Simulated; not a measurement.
# F_O (0) in a 80-atom cell of Al2O3 (R-3c), part 2 of 2

How does the lattice of Al2O3 (R-3c) respond to F_O at charge 0, and which states lie at the filling edge? The model is a cell of 80 host atoms with 1 O taken out and 1 F put in.

Plane-wave PAW DFT, PBEsol; relaxation and single points of a defect supercell.

So far: The structure; Relaxation, PBEsol.

### Step 3. Levels and charges at this geometry

Level of this step: plane-wave PAW DFT, PBEsol; single point of a neutral defect supercell on the structure relaxed with PBEsol; PAW set soft_1.

Defect states can disperse in a cell of this size, so the energy is taken again at a 2×2×2 shifted mesh, on the relaxed structure. This run also reports how far each state near the gap is spread, and the spin density at the nuclei.

The sampling is now a 2×2×2 shifted mesh.

File q0_M1.point/input.yaml:

```yaml
crystal:
  checkpoint: "../q0_M1.relax.run"
  host: checkpoint
basis:
  ecutwfc: 420
  xc_grid: 2
hamiltonian:
  xc: pbesol
  pseudopotentials: { kind: paw, paw: { folder: soft_1 }, xc_functional: pbe }
kpoints:
  mp_grid: { grid: [2, 2, 2], shift: [0.5, 0.5, 0.5] }
magnetization:
  spin_polarized: true
  initial_magnetization: 1
  spin_locking: { lock_magnetization: hard }
scf:
  occupations: { method: fermi_dirac, width: 0.01 }
  max_iter: 100
output:
  forces: true
  eigenvalues: true
  charged_corrections:
    epsilon: [3.29, 3.29, 3.26]
    static_epsilon: [9.66, 9.66, 11.75]
    defect_position: [0.625, 0.277916, 0.472084]
  eigenstates: { localisation: true }
  populations: true
  efg: {}
checkpoint:
  read: "../q0_M1.relax.run"
  write: "../q0_M1.point.run"
  compress: false
  write_wavefunctions: false
  write_every: 100000
```

Command:

```sh
$ dft run input.yaml --threads 4 --pin off --max-ram 7536MiB --backend cpu --events-out ev --progress --plain --runs-dir out
```

Numbers of over 12 decimals in the logs are rounded to 6 here.

What it wrote:

```text
[...]
crystal.checkpoint: the structure is that of <dir>, a `relax` run, at its step 5: its result, under pbesol at a charge of 0 e; 80 atoms read, 0 with a starting moment; crystal.structure_sha256 for this input is
[...]
Crystal: 80 atoms, lattice volume = 684.717 Å³
Basis set: ecut = 420 eV, 13355 PW (Γ), exchange–correlation on 144×144×144 points (8 copies of the dense FFT grid, shifted against one another)
Bands: 273, of which v1, the nominal top of the filled ones, is band 193 counted from 1 (192 counted from 0)
Symmetry: 1 space group operations
[...]
k-points: 4 of 8 (time reversal used)
[...]
Starting moments: Σ|m| = 1 μB on 80 of 80 sites; this step starts from the density that it was given
[...]
iter 1 solved again at ethr=4.81e-6 eV; its pass at ethr=3.10e-3 eV (dr2=1.85e-2 eV) is discarded
[...]
SCF iter   8: F=-44066.151016 eV  HF=-44066.151016 eV  |F-HF|=4.80e-10  |Δ(HF+E_count)|=   1.42e-9  Δρ=3.72e-7 (↑3.59e-7 ↓3.72e-7)  dr2=2.23e-9  dr2_m=2.10e-10  M=1.000 μB ∫|m|=1.012 μB  ethr=5.98e-12  ⟨swp⟩=3.0  Hψ=4438  notcnv=0
SCF 1 converged in 8 iterations: F = -44066.151016 eV  dr2 = 2.23e-9
[...]
SCF converged after 8 iterations
Stability checked in part: among states of this total moment the steps that led to this state did not find it unstable. No probe was made; neither looks for a lower state of another moment (fixed_total_moment; see scf.lower_state_search)
Magnetization: 1.0000 μB (193.0000 up, 192.0000 down)
Absolute magnetization: 1.0115 μB (∫|ρ↑−ρ↓|, with the PAW one-centre terms)
[...]
Per-site moments (μB) at R_I (Å): [(0.00366921, 0.761673), (0.00867014, 0.759543), (0.00267357, 0.766002), [... 77 left out ...]
Free energy (F): -44066.151016 eV
[...]
Internal energy: -44066.151016 eV  (E = F + TS)
E sigma→0 (E₀):  -44066.151016 eV
Fermi energy:    14.122544 (↑ 14.784244, ↓ 10.588317) eV
[...]
--- Forces (eV/Å), atoms counted from 1 ---
  atom   1  Al     0.03414059    -0.03277241     0.04914796
  atom   2  Al     0.12462408    -0.03883980     0.04679654
  [... 13 atoms left out ...]
  atom  16  O     -0.01045145    -0.18513306    -0.00558467
  [... 1 atom left out ...]
  atom  18  O     -0.08432336    -0.04754007    -0.12070163
  [... 22 atoms left out ...]
  atom  41  Al    -0.02809458    -0.12560735    -0.04653398
  [... 3 atoms left out ...]
  atom  45  O      0.10097930     0.04476646    -0.09175196
  [... 3 atoms left out ...]
  atom  49  F     -0.04455434     0.07291532    -0.00058462
  [... 3 atoms left out ...]
  atom  53  Al    -0.06245725     0.08010959     0.08067060
  atom  54  Al    -0.03897834     0.09466343    -0.08149772
  [... 3 atoms left out ...]
  atom  58  O      0.08426660     0.04930471     0.12175548
  [... 21 atoms left out ...]
  atom  80  O      0.16554350    -0.08336333     0.00514175
  max |Σ_I F_I| component: 2.03e-6 eV/Å
--- PAW observables at the nuclei: V_zz in 10²¹ V/m², potentials from the cell's mean, atoms counted from 1 ---
  [... 2 lines on atoms farther from the defect left out ...]
  atom   2  Al V_zz =    +1.922481   η = 0.3166   by run symmetry: allowed
            electrostatic potential = -1231.369837 V   contact ρ = 10082.531474 e/Å³   contact ρ_s (e/Å³): all electrons +0.947102, valence +0.971251
  [... 26 lines on atoms farther from the defect left out ...]
  atom  16  O  V_zz =    -3.795577   η = 0.4491   by run symmetry: allowed
[...]
atom  18  O  V_zz =    -4.202241   η = 0.4035   by run symmetry: allowed
[...]
atom  41  Al V_zz =    +1.920660   η = 0.3168   by run symmetry: allowed
[...]
atom  45  O  V_zz =    -3.462501   η = 0.6222   by run symmetry: allowed
[...]
atom  49  F  V_zz =    -6.135387   η = 0.9347   by run symmetry: allowed
[...]
atom  53  Al V_zz =    +1.745696   η = 0.2322   by run symmetry: allowed
[...]
atom  54  Al V_zz =    +1.745844   η = 0.2313   by run symmetry: allowed
[...]
atom  58  O  V_zz =    -4.201763   η = 0.4030   by run symmetry: allowed
[...]
atom  80  O  V_zz =    -3.796422   η = 0.4495   by run symmetry: allowed
[...]
--- Band table (eV; the first three rows and the last of 8) ---
[...]
[... further k-points left out ...]
--- Löwdin populations: 80 sites ---
  site symbol       q [e]    m [muB]
     0     Al      1.7532     0.0164
     1     Al      1.7482     0.0398
  [... 13 atoms left out ...]
    15      O      6.7729     0.0161
  [... 1 atom left out ...]
    17      O      6.7727     0.0151
  [... 22 atoms left out ...]
    40     Al      1.7482     0.0397
  [... 3 atoms left out ...]
    44      O      6.7773     0.0123
  [... 3 atoms left out ...]
    48      F      7.3897     0.0155
  [... 3 atoms left out ...]
    52     Al      1.7454     0.0383
    53     Al      1.7454     0.0383
  [... 3 atoms left out ...]
    57      O      6.7727     0.0151
  [... 21 atoms left out ...]
    79      O      6.7729     0.0161
  spilling = 0.007811 (of n_electrons = 385.000000)
```

The job ended after 3.1 min (4 threads of Intel Xeon Platinum 8175M at 2.50GHz (Skylake/Cascade Lake), shared host; peak memory 4 GiB; 11 min of CPU time).

Under PBEsol at a 2×2×2 shifted mesh the largest force component on this structure is 0.19 eV/Å, so it isn't at rest in these settings.

From eigenstates.tsv, first k-point; energies on the run's zero. The participation number counts the atoms that a state is spread over, of 80; bands count from 0.

```csv
spin,band,energy (eV),occupation,participation,largest share on,share
down,186,7.239,1.00,33.3,O48,0.06
down,187,7.244,1.00,34.5,O6,0.06
down,188,7.280,1.00,45.4,O29,0.04
down,189,7.292,1.00,35.5,O67,0.05
down,190,7.444,1.00,47.6,O66,0.04
down,191,7.448,1.00,48.0,O67,0.03
down,192,13.723,0.00,75.8,F49,0.03
down,193,15.192,0.00,70.1,F49,0.04
down,194,15.998,0.00,32.9,F49,0.12
down,195,16.401,0.00,68.9,Al53,0.02
down,196,16.487,0.00,69.9,O19,0.03
up,187,7.231,1.00,34.5,O6,0.06
up,188,7.266,1.00,45.2,O29,0.04
up,189,7.279,1.00,35.3,O67,0.05
up,190,7.431,1.00,47.4,O66,0.04
up,191,7.435,1.00,47.8,O67,0.03
up,192,13.665,1.00,74.4,F49,0.03
up,193,15.129,0.00,66.9,F49,0.05
up,194,15.905,0.00,33.8,F49,0.11
up,195,16.354,0.00,67.5,Al53,0.03
up,196,16.443,0.00,71.9,Al53,0.02
up,197,16.502,0.00,65.4,Al53,0.04
```

Valence electrons by atom (Löwdin), nearest atoms first, with the excess over far atoms of the same element, which can also hold differences between inequivalent host sites (the log counts sites from 0):

```
atom  distance from the centre (Å)  electrons  excess
 F49                          0.13      7.390       -
 Al2                          2.00      1.748  -0.007
Al41                          2.00      1.748  -0.007
Al53                          2.08      1.745  -0.010
Al54                          2.10      1.745  -0.010
 O80                          2.48      6.773  -0.002
 O16                          2.48      6.773  -0.002
 O18                          2.60      6.773  -0.002
```

The atoms' spheres hold 0.45 of the 1 μB, none over 0.02 μB.

Contact couplings A = (2/3) μ0 ge μB gN μN ρs / (2S h), for each element's most abundant magnetic isotope:

```
atom  isotope  distance from the centre (Å)  contact spin density (e/Å³)  A (MHz)
 F49      19F                          0.13                         2.54   1582.3
Al54     27Al                          2.10                         1.06    182.5
Al53     27Al                          2.08                         1.06    182.5
 Al2     27Al                          2.00                        0.947    163.6
Al41     27Al                          2.00                        0.945    163.2
 O16      17O                          2.48                         1.08    -97.0
 O80      17O                          2.48                         1.08    -96.9
 O18      17O                          2.60                         1.04    -93.2
 O58      17O                          2.61                         1.04    -93.2
Al32     27Al                          4.19                        0.497     85.9
```

From the caveats of place-levels on the PBEsol run of this state at a 2×2×2 shifted mesh, each cut to its opening words:

- charge 0 (1 μB): a band-filling correction moves a carrier to the host's band edge, which changes its energy by -0.542 eV
- charge 0 (1 μB): its moments are held at its close (magnetization.spin_locking), by a field of 0.400 eV a Bohr magneton, and its energy and levels are of the state that this [...]

### Step 4. What came out

```yaml
charge: 0
total_moment: 1.00 μB, locked in the input
energy_gained_in_the_first_finished_relaxation_of_this_state_as_set_up: 2.51 eV, from the randomly displaced start
largest_displacement_from_the_ideal_sites: 0.14 Å
neighbours_of_f49: Al 1.94, Al 1.94, Al 2.19, Al 2.19, O 2.59, O 2.59, O 2.63, O 2.63 Å
move_of_f49_off_its_site: 0.13 Å
states_at_the_filling_edge: highest filled above lowest empty
```

In words: At charge 0 the cell relaxes by 2.51 eV from its start (a figure that depends in part on that start) in its first finished relaxation; after the last one (PBEsol) atoms stand up to 0.14 Å from the ideal sites. place-levels (PBEsol) holds charge 0 at 1 μB, and puts (+1/0) at 6.05 eV (with band filling) (no change of the lowest state) and (0/−1) at 6.04 eV (with band filling) (no change of the lowest state) above the valence top, with a gap of 6.04 eV. The energy fell by 2.514 eV from the randomly displaced start; against the sites as typed, Al2 ends farthest off, by 0.14 Å, once the mean shift is taken out. Under PBEsol at a 2×2×2 shifted mesh, the highest filled level lies above the lowest empty one, over k-points or spin channels, under a smearing of 0.01 eV. Under PBEsol at a 2×2×2 shifted mesh, the place-levels run that reads this state adds a band-filling term of -0.54 eV, which it does where it finds carriers beyond a band edge of the host. Under PBEsol the spin or a carrier reads as spread out; as far as it is, those hyperfine couplings shrink as the cell grows and aren't those of a centre alone. What this leaves open: PBEsol makes the gap too small and tends to spread out bound carriers; force components of up to 0.19 eV/Å remain in a run at the final settings.

[Logs are printed without paths, hosts, clocks, repeated set-up lines and the standing remarks that a program may print on its own settings, such as how far it seeks lower states.]

[Hosts, paths, dates, database ids (printed as entryN), source tags and the programs' standing remarks are cut or masked in the printed files.]

[A defect's name tells the site on which it was built; relaxed atoms can leave that site.]

[For some hosts the program warned that the k-mesh of the response run may be too coarse for force constants and the static dielectric constant; such warnings are not shown here.]
